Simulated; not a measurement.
# Bands by layer and vacuum level of the (001) face of hcp Sc (6-atom slab), part 2 of 2

How far below the vacuum do the levels of the (001) face of hcp Sc (6-atom slab) lie, and where along the normal do they sit?

DFT, PBEsol, plane-wave PAW, default files, scalar-relativistic.

So far: Starting point; Relaxing the atoms; Bands by layer.

## Step 3: Bands by layer (continued)

The planar mean, electrostatic potential oscillates, so the rows of the table below give means over windows of 2.55 Å about each position, cut where the curve ends. Its maxima inside the range that stand out by 2 % of the span (Å: eV): 9.5: 0.165, 12.0: 0.396, 14.6: 0.866, 17.2: 0.396, 19.7: 0.165. Its minima: 8.3: -13.3, 10.8: -12.6, 13.3: -13.0, 15.9: -13.0, 18.4: -12.6, 20.9: -13.3.

From the Fermi level. The planar mean, electrostatic potential by z; means over each step:

z (Å), planar mean, electrostatic potential (eV) and a bar from the least value:
```
     1.27        3.5 ##############################
     3.82        3.5 ##############################
     6.38        1.7 ########################
     8.92       -5.9 
    11.47       -5.4 #
    14.03       -5.1 ##
    16.57       -5.5 #
    19.12       -5.6 #
    21.67       -4.4 #####
    24.22        3.4 ##############################
    26.77        3.5 ##############################
```

The intensity, Sc L-alpha has structure finer than the step of the table below, so its rows give means over 1 eV, whole bins alone (the curve runs from -30.0 to 1.43 eV). Peaks (eV: height): -0.3: 98.9.

Shapes are the site's partial DOS without matrix elements, which overweights lines from ligand s bands. Intensity, Sc L-alpha against emission energy less the core level's binding energy, zero at the Fermi level; means over each step:

```
emission energy less the core level's binding energy (eV)  intensity, Sc L-alpha (% of the unpolarised maximum)
                                                      -29                                                 0.235
                                                      -28                                                 0.475
                                                      -27                                                 0.275
                                                      -26                                                0.0985
                                                      -25                                                0.0496
                                                      -24                                                0.0324
                                                      -23                                                0.0250
                                                      -22                                                0.0216
                                                      -21                                                0.0200
                                                      -20                                                0.0197
                                                      -19                                                0.0201
                                                      -18                                                0.0211
                                                      -17                                                0.0227
                                                      -16                                                0.0249
                                                      -15                                                0.0279
                                                      -14                                                0.0317
                                                      -13                                                0.0367
                                                      -12                                                0.0432
                                                      -11                                                0.0519
                                                      -10                                                0.0637
                                                       -9                                                0.0805
                                                       -8                                                 0.105
                                                       -7                                                 0.145
                                                       -6                                                 0.214
                                                       -5                                                 0.372
                                                       -4                                                  1.01
                                                       -3                                                  3.78
                                                       -2                                                  17.7
                                                       -1                                                  55.0
                                                        0                                                  56.3
```

The spectra weight each projected shell by its atomic cross section (Dirac–Hartree–Slater) and angular factor, for linear light with the analyser at 0° from the polarisation. Broadening, on top of any smearing of the DOS itself: a Gaussian of 0.15 eV and a Lorentzian of 0.05 eV plus 0.05 times the binding energy (full widths), Fermi edge at 300 K. Each atom is damped by exp[−depth/(λ cos θ)], θ = 75° from the normal, λ from the universal curve. Curves are cut 10 eV under the photon energy, above any shell that the free atom's threshold puts out of reach, or at the lower edge of the window: 11.2 eV at 21.2 eV, 30 eV at 60 eV, 30 eV at 150 eV, 30 eV at 1486.7 eV and 30 eV at 8047.8 eV. A star in tables and legends marks shells that hold the states left over by the projection (1.4 % of the filled ones), a stand-in for orbitals that the files don't project on. Dipole terms alone, which is rough above 3 keV; no background, satellites or final-state effects.

Share of each shell in the spectrum's area (%), by photon energy:

```
shell  21.2 eV  60 eV  150 eV  1486.7 eV  8047.8 eV
Sc 4s      3.3    3.0     1.3        3.1       16.1
Sc 3p      0.0   10.9    80.4       95.9       83.7
Sc 3d     96.5   86.0    18.2        1.0        0.2
```

Regions along c: top from 19.6 to 24.9 Å, middle from 13.4 to 15.8 Å. The middle region lies between layers and holds no atom.

States with weight above 0.08 nearest the zero at K of the zone, within the window kept, -5.0 to 0.9 eV (levels that the program groups as degenerate share a row):

```
E (eV)  weight, total  weight, top  weight, middle
 -0.67           1.00         0.24            0.05
 -0.65           1.00         0.28            0.00
 -0.54           1.00         0.03            0.17
 -0.45           1.00         0.01            0.11
 -0.45           2.00         0.22            0.34
 -0.41           1.00         0.01            0.60
 -0.02           2.00         0.29            0.33
  0.36           2.00         0.46            0.19
  0.52           1.00         0.48            0.00
  0.52           1.00         0.48            0.00
```

States with weight above 0.08 nearest the zero at Γ of the zone, within the window kept, -5.0 to 0.9 eV (levels that the program groups as degenerate share a row):

```
E (eV)  weight, total  weight, top  weight, middle
 -5.00           1.00         0.07            0.27
 -4.61           1.00         0.20            0.01
 -4.00           1.00         0.27            0.23
 -3.22           1.00         0.23            0.07
 -2.37           1.00         0.17            0.15
 -1.82           1.00         0.08            0.20
  0.05           1.00         0.45            0.00
  0.06           1.00         0.46            0.00
  0.65           1.00         0.03            0.33
  0.92           1.00         0.13            0.18
```

States with weight above 0.08 nearest the zero at M of the zone, within the window kept, -5.0 to 0.9 eV (levels that the program groups as degenerate share a row):

```
E (eV)  weight, total  weight, top  weight, middle
 -1.33           1.00         0.32            0.04
 -1.24           1.00         0.27            0.06
 -1.12           1.00         0.06            0.26
 -0.56           1.00         0.18            0.27
 -0.36           1.00         0.27            0.02
 -0.28           1.00         0.03            0.12
 -0.07           1.00         0.11            0.34
 -0.07           1.00         0.04            0.14
  0.52           1.00         0.45            0.01
  0.53           1.00         0.45            0.01
```

The largest force component on a free atom is 0.019 eV/Å, so the atoms are at rest for these settings too. At the Fermi level the DOS is 15.12 states/eV a cell, and on the broadened curves Sc 3d holds 82 % of the total there.

## Step 4: Other settings: crystal.symmetry = {"detect": false}

This step: DFT, PBEsol, plane-wave PAW, default files, scalar-relativistic; changed: crystal.symmetry = {"detect": false}.

Some settings are changed to see whether the read-outs move.

The input, input.yaml:

```yaml
crystal:
  lattice:
    - [3.309, 0.0, 0.0]
    - [-1.6545, 2.8656780611, 0.0]
    - [0.0, 0.0, 29.18325]
  atoms:
    - { symbol: Sc, position: [0.3333333333, 0.6666666667, 0.7150378566] }
    - { symbol: Sc, position: [0.6666666667, 0.3333333333, 0.6315566834] }
    - { symbol: Sc, position: [0.3333333333, 0.6666666667, 0.54517403] }
    - { symbol: Sc, position: [0.6666666667, 0.3333333333, 0.45482597] }
    - { symbol: Sc, position: [0.3333333333, 0.6666666667, 0.3684433166] }
    - { symbol: Sc, position: [0.6666666667, 0.3333333333, 0.2849621434] }
  symmetry: { detect: false }
kpoints:
  mp_grid: { grid: [12, 12, 1] }
scf:
  occupations: { method: fermi_dirac, width: 0.05 }
  n_extra_bands: 10
hamiltonian:
  xc: pbesol
  pseudopotentials: { kind: paw }
output:
  forces: true
  write_potential: true
  volumetric_format: []
  dos:
    projected: true
    de: 0.05
    e_range: [-30, 12]
    method: { smearing: { sigma: 0.15, scheme: gaussian } }
```

Run with:

```console
> dft run input.yaml --threads 4 --pin off --max-ram 10240MiB --backend cpu --events-out ev --progress --plain --runs-dir out
```

Run time: 22 s. Hardware: 4 threads of Arm Neoverse V2, shared host; peak memory 0.97 GiB.

This step gave:

* symmetry operations: 1

Simulated valence spectra by photon energy, shown to 13 eV, since a deeper line would dwarf them at some energies; the 100 % can be that line's tail at the edge; this run's widths, added to any smearing of the DOS itself: Gaussian 0.2 eV, Lorentzian 0.2 eV plus 0.03 an eV of depth. The intensity by binding energy, zero at the Fermi level; values in % of the maximum within 13 eV:

```
binding energy (eV)  21.2 eV  150 eV  1486.7 eV  9251.7 eV
               -1.0     2.14    2.28       4.53       2.09
               -0.5     5.91    6.05       8.32       3.84
                0.0     64.6    64.9       61.3       24.2
                0.5     79.6    78.8       75.4       31.6
                1.0     55.9    56.0       86.8       63.5
                1.5     35.5    36.2       95.9       89.7
                2.0     16.2    17.3       82.2       86.7
                2.5     8.31    9.58       74.6       83.1
                3.0     4.54    5.77       63.7       72.4
                3.5     2.54    3.56       49.9       56.9
                4.0     1.57    2.43       40.2       45.6
                4.5    0.936    1.56       27.3       30.1
                5.0    0.508   0.883       12.9       12.6
                5.5    0.300   0.567       5.86       3.88
                6.0    0.225   0.480       4.65       2.29
                6.5    0.180   0.438       4.29       1.72
                7.0    0.148   0.414       4.17       1.43
                7.5    0.125   0.401       4.17       1.27
                8.0    0.107   0.395       4.23       1.17
                8.5   0.0923   0.394       4.34       1.11
                9.0   0.0808   0.398       4.49       1.08
                9.5   0.0713   0.405       4.67       1.07
               10.0   0.0635   0.415       4.88       1.07
               10.5   0.0568   0.428       5.12       1.08
               11.0   0.0512   0.445       5.39       1.11
               11.5        -   0.464       5.69       1.14
               12.0        -   0.486       6.03       1.19
               12.5        -   0.511       6.40       1.24
```

Spectra as before, but with a recipe of its own (widths, and in some runs the light), which changes peak heights and what is resolved: Gaussian 0.2 eV, Lorentzian 0.2 eV plus 0.03 times the binding energy, linear light, analyser at 10°, emission 30° from the normal, Fermi edge at 20 K; some photon energies differ too.

The work function move by 0.00 eV at most against the base run, and the converged energy is the same to the last digits.

## Step 5: Outcome

```
work function                                                                 : 3.52 eV
Sc 3d centre of the filled part above −10 eV, from the plotted curve, layer 1 : -0.74 eV
Sc 3d centre of the filled part above −10 eV, from the plotted curve, layer 3 : -0.83 eV
```

**Reading.** The Fermi level of the (001) face of hcp Sc (6-atom slab) lies 3.52 eV below the vacuum. These regions are too coarse for a count of the upper face's surface states. At 21.2 eV the valence spectrum has its highest listed peak within 10.8 eV at 0.1 eV (Sc 3d). At 1486.7 eV the valence spectrum has its highest listed peaks within 13 eV at 0.1 eV (Sc 3d), 1.1 eV (Sc 4s), 1.7 eV (Sc 4s), 2.3 eV (Sc 4s) and 3.0 eV (Sc 4s), and the deeper Sc 3p line at 27.9 eV is higher still (without the spin–orbit splitting that a measurement shows). The shell named is the one with most of the intensity, cross sections included, not always the one with most states there. In the main run, from 1486.7 eV towards hard X-rays the Sc 4s share grows by 13 points, as its cross section falls more slowly with photon energy than those of the shells it gains on. Small or evenly spaced maxima in the DOS and spectra can be ripples of the k-mesh or the slab's few quantum-well levels. The slab's own atoms span 12.6 Å, so bulk bands appear as a few quantum-well levels, and states of the two faces can mix.

[Logs are printed without paths, hosts, clocks, repeated set-up lines and the standing remarks that a program may print on its own settings, such as how far it seeks lower states.]

[Hosts, paths, dates, database ids (printed as entryN), source tags and the programs' standing remarks are cut or masked in the printed files.]

[Maps of the electrostatic potential energy from the program leave out the sawtooth potential of an applied field or a dipole correction, so their vacuum need not be flat; work functions include it.]
